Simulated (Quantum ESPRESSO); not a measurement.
## Ca2Si: electronic free energy of the static lattice less the lowest against volume, fitted and tested on a withheld row

System: Ca2Si, 2 Ca and 1 Si in the cell, space group Fm-3m. From the study “Ca2Si (Fm-3m): a mode Grüneisen parameter, worked out”.

Method: DFT LDA, scalar-relativistic, plane waves, GBRV ultrasoft pseudopotentials (Quantum ESPRESSO 7.5). Settings shared by all rows: cutoff 50 Ry, 8×8×8 k-mesh, fixed occupations, SCF threshold 1.00e-12 Ry.

Each row is one run; the cell is scaled evenly and the fractional positions agree within 0.0002.

Results; the value marked ? is withheld (times on 4 MPI ranks of Intel Xeon Platinum 8488C (Sapphire Rapids), shared host):

```
volume (Å³/atom)  electronic free energy of the static lattice less the lowest (meV/atom)  time
           26.88                                                                    15.09  14 s
          27.738                                                                     3.63  15 s
          28.596                                                                     0.00  14 s
          29.454                                                                        ?  15 s
          30.312                                                                    12.16  17 s
```

**Question.** Fit the rows given and predict the electronic free energy of the static lattice less the lowest at volume = 29.454 Å³/atom.

**Law.** Energy against volume follows the Birch–Murnaghan form, which is a polynomial in the Eulerian strain: second order (which fixes B′ at 4), a parabola in t = (V/28.596)^(−2/3) − 1. In symbols, E = c0 + c1 t + c2 t², with electronic free energy of the static lattice less the lowest in meV/atom.

**Fit.** Least squares on 4 rows gives c0 = 0.0096804, c1 = 2.7374 and c2 = 8438.13.

```
volume (Å³/atom)          t  computed     fit  computed − fit
           26.88   0.042119     15.09  15.094          -0.004
          27.738   0.020517      3.63   3.618           0.012
          28.596          0      0.00   0.010          -0.010
          30.312  -0.038106     12.16  12.158           0.002
```

The slope vanishes at t = -1.62e-4, so the minimum lies at V = 28.596 × (1 + t)^(−3/2) = 28.6 Å³/atom. There B = V d²E/dV² = (4/9)(1 + t)² (d²E/dt²) / V = 42 GPa.

**Prediction.** At volume = 29.454 Å³/atom, t = -0.019516, so the law predicts 3.170 meV/atom. The computed value is 3.14 meV/atom, 0.030 below the prediction. The row lies between fitted rows, so this is an interpolation.

[Host names and launcher messages were left out of these logs when they were recorded.]

[Logs are printed without paths, hosts, clocks, repeated set-up lines and the standing remarks that a program may print on its own settings, such as how far it seeks lower states.]

[Hosts, paths, dates, database ids (printed as entryN), source tags and the programs' standing remarks are cut or masked in the printed files.]
